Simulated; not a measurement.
**S in place of O at several sites of amorphous SiO1.8 (140 atoms)**

At which site of amorphous SiO1.8 (140 atoms) does S in place of O cost least, and what about the site decides it?

Calculated with an electronic-structure code; Kohn-Sham DFT, PBE, PAW (set soft_2), plane waves.

## Step 1: The starting structure

The cell holds 140 atoms: 50 Si and 90 O. Cell: a = 13.095 Å, b = 13.095 Å, c = 13.095 Å, α = 90.0°, β = 90.0°, γ = 90.0°. 140 atoms (50 Si, 90 O) placed at random at 2.1 g/cm³, melted at 5000 K for 10 ps at fixed volume with the Tersoff Si-O potential (Munetoh et al., Comput. Mater. Sci. 39, 334 (2007)). Quenched from 3800 K to 300 K at 100 K/ps and fixed volume, annealed at 2000 K for 20 ps, held 5 ps.

Limits known from the start: The quench rate of 100 K/ps is many orders above laboratory rates, so the cell is likely richer in defects and strain than a real sample. The starting topology of bonds comes from the classical model, and needn't be the one that DFT or experiment would give. The Brillouin zone is sampled at Γ only, in a cell whose shortest periodic width is 13 Å.

## Step 2: Single point at the start

The forces at the start show how far the geometry lies from a minimum of this functional.

File input.yaml:

```yaml
crystal:
  lattice:
    - [13.0955, 0.0, 0.0]
    - [0.0, 13.0955, 0.0]
    - [0.0, 0.0, 13.0955]
  atoms:
    - { symbol: Si, position: [0.99887, 0.79146, 0.74543] }
    - { symbol: Si, position: [0.12739, 0.83423, 0.97283] }
    - { symbol: Si, position: [0.42231, 0.40978, 0.40101] }
    - { symbol: Si, position: [0.11593, 0.38853, 0.46769] }
    - { symbol: Si, position: [0.60551, 0.86112, 0.87208] }
    - { symbol: Si, position: [0.0045, 0.93683, 0.3987] }
    - { symbol: Si, position: [0.29747, 0.71576, 0.84245] }
    - { symbol: Si, position: [0.38289, 0.04269, 0.5383] }
    - { symbol: Si, position: [0.39166, 0.7503, 0.207] }
    - { symbol: Si, position: [0.86172, 0.52148, 0.24258] }
    - { symbol: Si, position: [0.52788, 0.419, 0.16983] }
    - { symbol: Si, position: [0.60782, 0.19343, 0.19334] }
    - { symbol: Si, position: [0.00997, 0.16414, 0.44266] }
    - { symbol: Si, position: [0.575, 0.97968, 0.06918] }
    - { symbol: Si, position: [0.1058, 0.60822, 0.46157] }
    - { symbol: Si, position: [0.41102, 0.96772, 0.31608] }
    - { symbol: Si, position: [0.21771, 0.16305, 0.66179] }
    - { symbol: Si, position: [0.27202, 0.55027, 0.90396] }
    - { symbol: Si, position: [0.45056, 0.46196, 0.76652] }
    - { symbol: Si, position: [0.95812, 0.70657, 0.09507] }
    - { symbol: Si, position: [0.1949, 0.64788, 0.11785] }
    - { symbol: Si, position: [0.55488, 0.22553, 0.50117] }
    - { symbol: Si, position: [0.78332, 0.8584, 0.14557] }
    - { symbol: Si, position: [0.48317, 0.78241, 0.98443] }
    - { symbol: Si, position: [0.74008, 0.71269, 0.33537] }
    - { symbol: Si, position: [0.17113, 0.62162, 0.68817] }
    - { symbol: Si, position: [0.06481, 0.41645, 0.85378] }
    - { symbol: Si, position: [0.52221, 0.60201, 0.32039] }
    - { symbol: Si, position: [0.77241, 0.13632, 0.49993] }
    - { symbol: Si, position: [0.48838, 0.53795, 0.97646] }
    - { symbol: Si, position: [0.07316, 0.2639, 0.22753] }
    - { symbol: Si, position: [0.23639, 0.8983, 0.43658] }
    [... 102 atom lines left out ...]
    - { symbol: O, position: [0.93553, 0.76886, 0.63477] }
    - { symbol: O, position: [0.56669, 0.88214, 0.75546] }
    - { symbol: O, position: [0.77786, 0.103, 0.6193] }
    - { symbol: O, position: [0.8819, 0.17136, 0.4504] }
    - { symbol: O, position: [0.07809, 0.689, 0.74138] }
    - { symbol: O, position: [0.59547, 0.96463, 0.94492] }
kpoints:
  mp_grid: { grid: [1, 1, 1] }
hamiltonian:
  xc: pbe
scf:
  occupations: { method: gaussian, width: 0.025 }
output:
  forces: true
```

On the command line:

```sh
> dft run input.yaml --threads 8 --pin off --max-ram 15872MiB --backend cpu --events-out ev --progress --plain --runs-dir out
```

Numbers of over 12 decimals in the logs are rounded to 6 here.

Log:

```text
Engine: dft, aarch64-unknown-linux-gnu
Pseudopotentials: kind: paw
Pseudopotential: Si, paw, valence charge 4, recommended cutoff 420 eV (normal), Si.paw
Pseudopotential: O, paw, valence charge 6, recommended cutoff 420 eV (normal), O.paw
[... 5 lines on functional and potentials left out ...]
Crystal: 140 atoms, lattice volume = 2245.775 Å³
Basis set: ecut = 420 eV, 43819 PW (Γ), exchange–correlation on 180×180×180 points (8 copies of the dense FFT grid, shifted against one another)
Bands: 510, of which v1, the nominal top of the filled ones, is band 370 counted from 1 (369 counted from 0)
Symmetry: 1 space group operations
Space group: P1 (ITA 1), of the structure as read, at distance tolerance 1.3e-4 Å
k-points: 1
[... 5 lines on functional and potentials left out ...]
Initial density: superposition of atomic densities (neutral atoms: chi_scale 0, normalization atom), corrected by the library's trained network
Initial wavefunctions: pseudopotential atomic-orbital guess
Functional: x = pbe(κ = 0.804, μ = 0.219515), c = pbe(β = 0.066725)
SCF iter   1: F=—  HF=-82921.231041 eV  |F-HF|=—  |Δ(HF+E_count)|=         —  Δρ=1.31e-2  dr2=1.37e1  ethr=1.77e-3  ⟨swp⟩=6.0  Hψ=2451  notcnv=0  defer=63
preconditioner: auto → Resta (q_TF=auto, 2.267 Å⁻¹)  ε∞=3.1  [insulator: Δε(μ)=0.107 eV  Ē_g=14.630 eV  σ=0.025 eV  W_gap=1.00  n_scr=460 (ndim 8)  ℏωp=21.2 eV  f_vac=0.256  D(μ)=0.91/eV (n_scr^D=0)  ε∞_Penn≈3.1]
SCF iter   2: F=—  HF=-82922.675452 eV  |F-HF|=—  |Δ(HF+E_count)|=    1.44e0  Δρ=3.01e-2  dr2=5.97e1  ethr=1.77e-3  ⟨swp⟩=3.0  Hψ=879  notcnv=0  defer=131  recentre
SCF iter   3: F=—  HF=-82920.395887 eV  |F-HF|=—  |Δ(HF+E_count)|=    2.28e0  Δρ=8.00e-3  dr2=2.76e0  ethr=1.77e-3  ⟨swp⟩=3.0  Hψ=1262  notcnv=0  defer=88
SCF iter   4: F=—  HF=-82920.049382 eV  |F-HF|=—  |Δ(HF+E_count)|=   3.47e-1  Δρ=5.58e-3  dr2=2.33e0  ethr=3.73e-4  ⟨swp⟩=3.0  Hψ=662  notcnv=0  defer=54
automatic band count: iteration 4 solves 429 bands in place of 510: the levels show a gap, and the empty bands left out lie too high to hold charge; the band table lists the bands solved (type scf.n_extra_bands for more)
SCF iter   5: F=—  HF=-82920.007699 eV  |F-HF|=—  |Δ(HF+E_count)|=   4.17e-2  Δρ=5.37e-3  dr2=2.06e0  ethr=3.15e-4  ⟨swp⟩=3.0  Hψ=508  notcnv=0  defer=48
SCF iter   6: F=—  HF=-82919.894590 eV  |F-HF|=—  |Δ(HF+E_count)|=   1.13e-1  Δρ=2.37e-3  dr2=1.76e-1  ethr=2.78e-4  ⟨swp⟩=2.0  Hψ=392  notcnv=0  defer=48
SCF iter   7: F=—  HF=-82919.900923 eV  |F-HF|=—  |Δ(HF+E_count)|=   6.33e-3  Δρ=7.25e-3  dr2=1.95e0  ethr=2.38e-5  ⟨swp⟩=2.0  Hψ=513  notcnv=0  defer=51
SCF iter   8: F=—  HF=-82919.916911 eV  |F-HF|=—  |Δ(HF+E_count)|=   1.60e-2  Δρ=3.04e-3  dr2=4.33e-1  ethr=2.38e-5  ⟨swp⟩=3.0  Hψ=674  notcnv=0  defer=51
SCF iter   9: F=—  HF=-82919.895442 eV  |F-HF|=—  |Δ(HF+E_count)|=   2.15e-2  Δρ=2.18e-3  dr2=1.82e-1  ethr=2.38e-5  ⟨swp⟩=2.0  Hψ=495  notcnv=0  defer=53
SCF iter  10: F=—  HF=-82919.880819 eV  |F-HF|=—  |Δ(HF+E_count)|=   1.46e-2  Δρ=1.01e-3  dr2=4.42e-2  ethr=2.38e-5  ⟨swp⟩=2.0  Hψ=390  notcnv=0  defer=53
[...]
SCF iter  12: F=—  HF=-82919.878865 eV  |F-HF|=—  |Δ(HF+E_count)|=   2.67e-4  Δρ=4.21e-4  dr2=7.01e-3  ethr=2.29e-7  ⟨swp⟩=2.0  Hψ=658  notcnv=0  defer=53
SCF iter  13: F=—  HF=-82919.878654 eV  |F-HF|=—  |Δ(HF+E_count)|=   2.11e-4  Δρ=4.54e-5  dr2=1.08e-4  ethr=2.29e-7  ⟨swp⟩=2.0  Hψ=397  notcnv=0  defer=53
SCF iter  14: F=—  HF=-82919.878657 eV  |F-HF|=—  |Δ(HF+E_count)|=   3.04e-6  Δρ=1.14e-4  dr2=5.32e-4  ethr=1.45e-8  ⟨swp⟩=2.0  Hψ=658  notcnv=0  defer=53
SCF iter  15: F=—  HF=-82919.878638 eV  |F-HF|=—  |Δ(HF+E_count)|=   1.93e-5  Δρ=2.38e-5  dr2=3.50e-5  ethr=1.45e-8  ⟨swp⟩=2.0  Hψ=398  notcnv=0  defer=53
SCF iter  16: F=—  HF=-82919.878493 eV  |F-HF|=—  |Δ(HF+E_count)|=   1.45e-4  Δρ=3.07e-5  dr2=3.77e-5  ethr=4.73e-9  ⟨swp⟩=2.0  Hψ=797  notcnv=0  defer=53
SCF iter  17: F=—  HF=-82919.878494 eV  |F-HF|=—  |Δ(HF+E_count)|=   2.95e-7  Δρ=2.68e-5  dr2=2.93e-5  ethr=4.73e-9  ⟨swp⟩=2.0  Hψ=390  notcnv=0  defer=53
SCF iter  18: F=—  HF=-82919.878493 eV  |F-HF|=—  |Δ(HF+E_count)|=   9.07e-7  Δρ=9.86e-6  dr2=5.29e-6  ethr=3.96e-9  ⟨swp⟩=2.0  Hψ=379  notcnv=0  defer=53
SCF iter  19: F=—  HF=-82919.878493 eV  |F-HF|=—  |Δ(HF+E_count)|=   1.19e-7  Δρ=3.41e-6  dr2=6.39e-7  ethr=7.15e-10  ⟨swp⟩=2.0  Hψ=382  notcnv=0  defer=53
SCF iter  20: F=—  HF=-82919.878493 eV  |F-HF|=—  |Δ(HF+E_count)|=   9.69e-9  Δρ=2.43e-6  dr2=1.97e-7  ethr=8.64e-11  ⟨swp⟩=2.0  Hψ=384  notcnv=0  defer=53
SCF iter  21: F=-82919.878493 eV  HF=-82919.878493 eV  |F-HF|=3.89e-8  |Δ(HF+E_count)|=   6.66e-9  Δρ=1.46e-6  dr2=6.63e-8  ethr=1.35e-11  ⟨swp⟩=4.0  Hψ=1089  notcnv=0
SCF 1 converged in 21 iterations: F = -82919.878493 eV  dr2 = 6.63e-8
  greatest PAW one-centre occupation: 0.886 electrons in one spin orbital (limit 2), on the O atom at site 82 (counted from 0), in its partial waves of l = 0
SCF converged after 21 iterations
Free energy (F): -82919.878493 eV
Harris-Foulkes:  -82919.878493 eV  (|F-HF|=3.89e-8)
Internal energy: -82919.878153 eV  (E = F + TS)
E sigma→0 (E₀):  -82919.878323 eV
Entropy (-TS):   -0.000340 eV (-0.002 meV/atom)
Fermi energy:    5.017963 eV
--- Per-component energies (eV) ---
  E_band       = -4328.425387
  E_kinetic    = 18208.929305
  E_local      = -69316.821541  (includes V_loc(G=0)·N_el)
  E_nonlocal   = 5502.965977
  E_hartree    = 27775.669904
  E_xc         = -9435.172349
  E_vxc        = -10862.341462  (∫ρ·V_xc dr)
  E_paw        = -39925.427318  (= ΣΔE_a)
  E_vpaw       = -3412.719434  (= ΣTr[D̂ρ^β])
  E_aug_tail   = 0.226862  (compensation charges beyond the density's cutoff)
  E_ewald      = -15730.248993
  E_smearing   = -0.000340  (= −TS)
  E_closure    = -0.000000  (closes the sum)
  Σ components = -82919.878493   (vs F -82919.878493, Δ=0.00e0)
--- Forces (eV/Å), atoms counted from 1 ---
  atom   1  Si     0.70583231     1.14893002     1.50205568
  atom   2  Si    -0.78040858     3.66235217    -5.51714587
  atom   3  Si    -3.30369920    -0.46574728     1.42883308
  atom   4  Si     1.97673543    -2.77743551     0.31092194
  atom   5  Si    -0.88698763    -0.74153197     3.01271395
  atom   6  Si    -1.28696779    -3.03067724     0.34527240
  atom   7  Si    -1.28246351     1.17947561     5.13391808
  atom   8  Si     1.31921432     3.54152576     2.27593351
  atom   9  Si     1.76419484     2.49546320    -2.54218727
  atom  10  Si    -1.81562615    -0.41347522    -1.12272378
  atom  11  Si    -1.29840186    -0.55160741     2.39906287
  atom  12  Si     2.08542150    -0.22041335    -0.87521603
  atom  13  Si    -0.17400492     3.26628612    -2.89023491
  atom  14  Si     1.51374144    -0.71848433    -1.57381503
[...]
atom 139  O      2.65039477    -2.93947783    -1.62957496
  atom 140  O      1.54324827     2.13475077    -0.22396394
  max |Σ_I F_I| component: 7.07e-5 eV/Å
```

Elapsed: 22 s, on 8 threads of Arm Neoverse V2, shared host; peak memory 3 GiB.

In the SCF lines HF is the Harris–Foulkes energy and dr2 the Hartree energy of the density residual, in eV; the loop may stop once dr2 is under the threshold and the program's other checks hold. Hψ counts applications of the Hamiltonian.

The r.m.s. force at the start is 1.8 eV/Å.

(Continued in part 2 of 3.)

[Logs are printed without paths, hosts, clocks, repeated set-up lines and the standing remarks that a program may print on its own settings, such as how far it seeks lower states.]

[Hosts, paths, dates, database ids (printed as entryN), source tags and the programs' standing remarks are cut or masked in the printed files.]
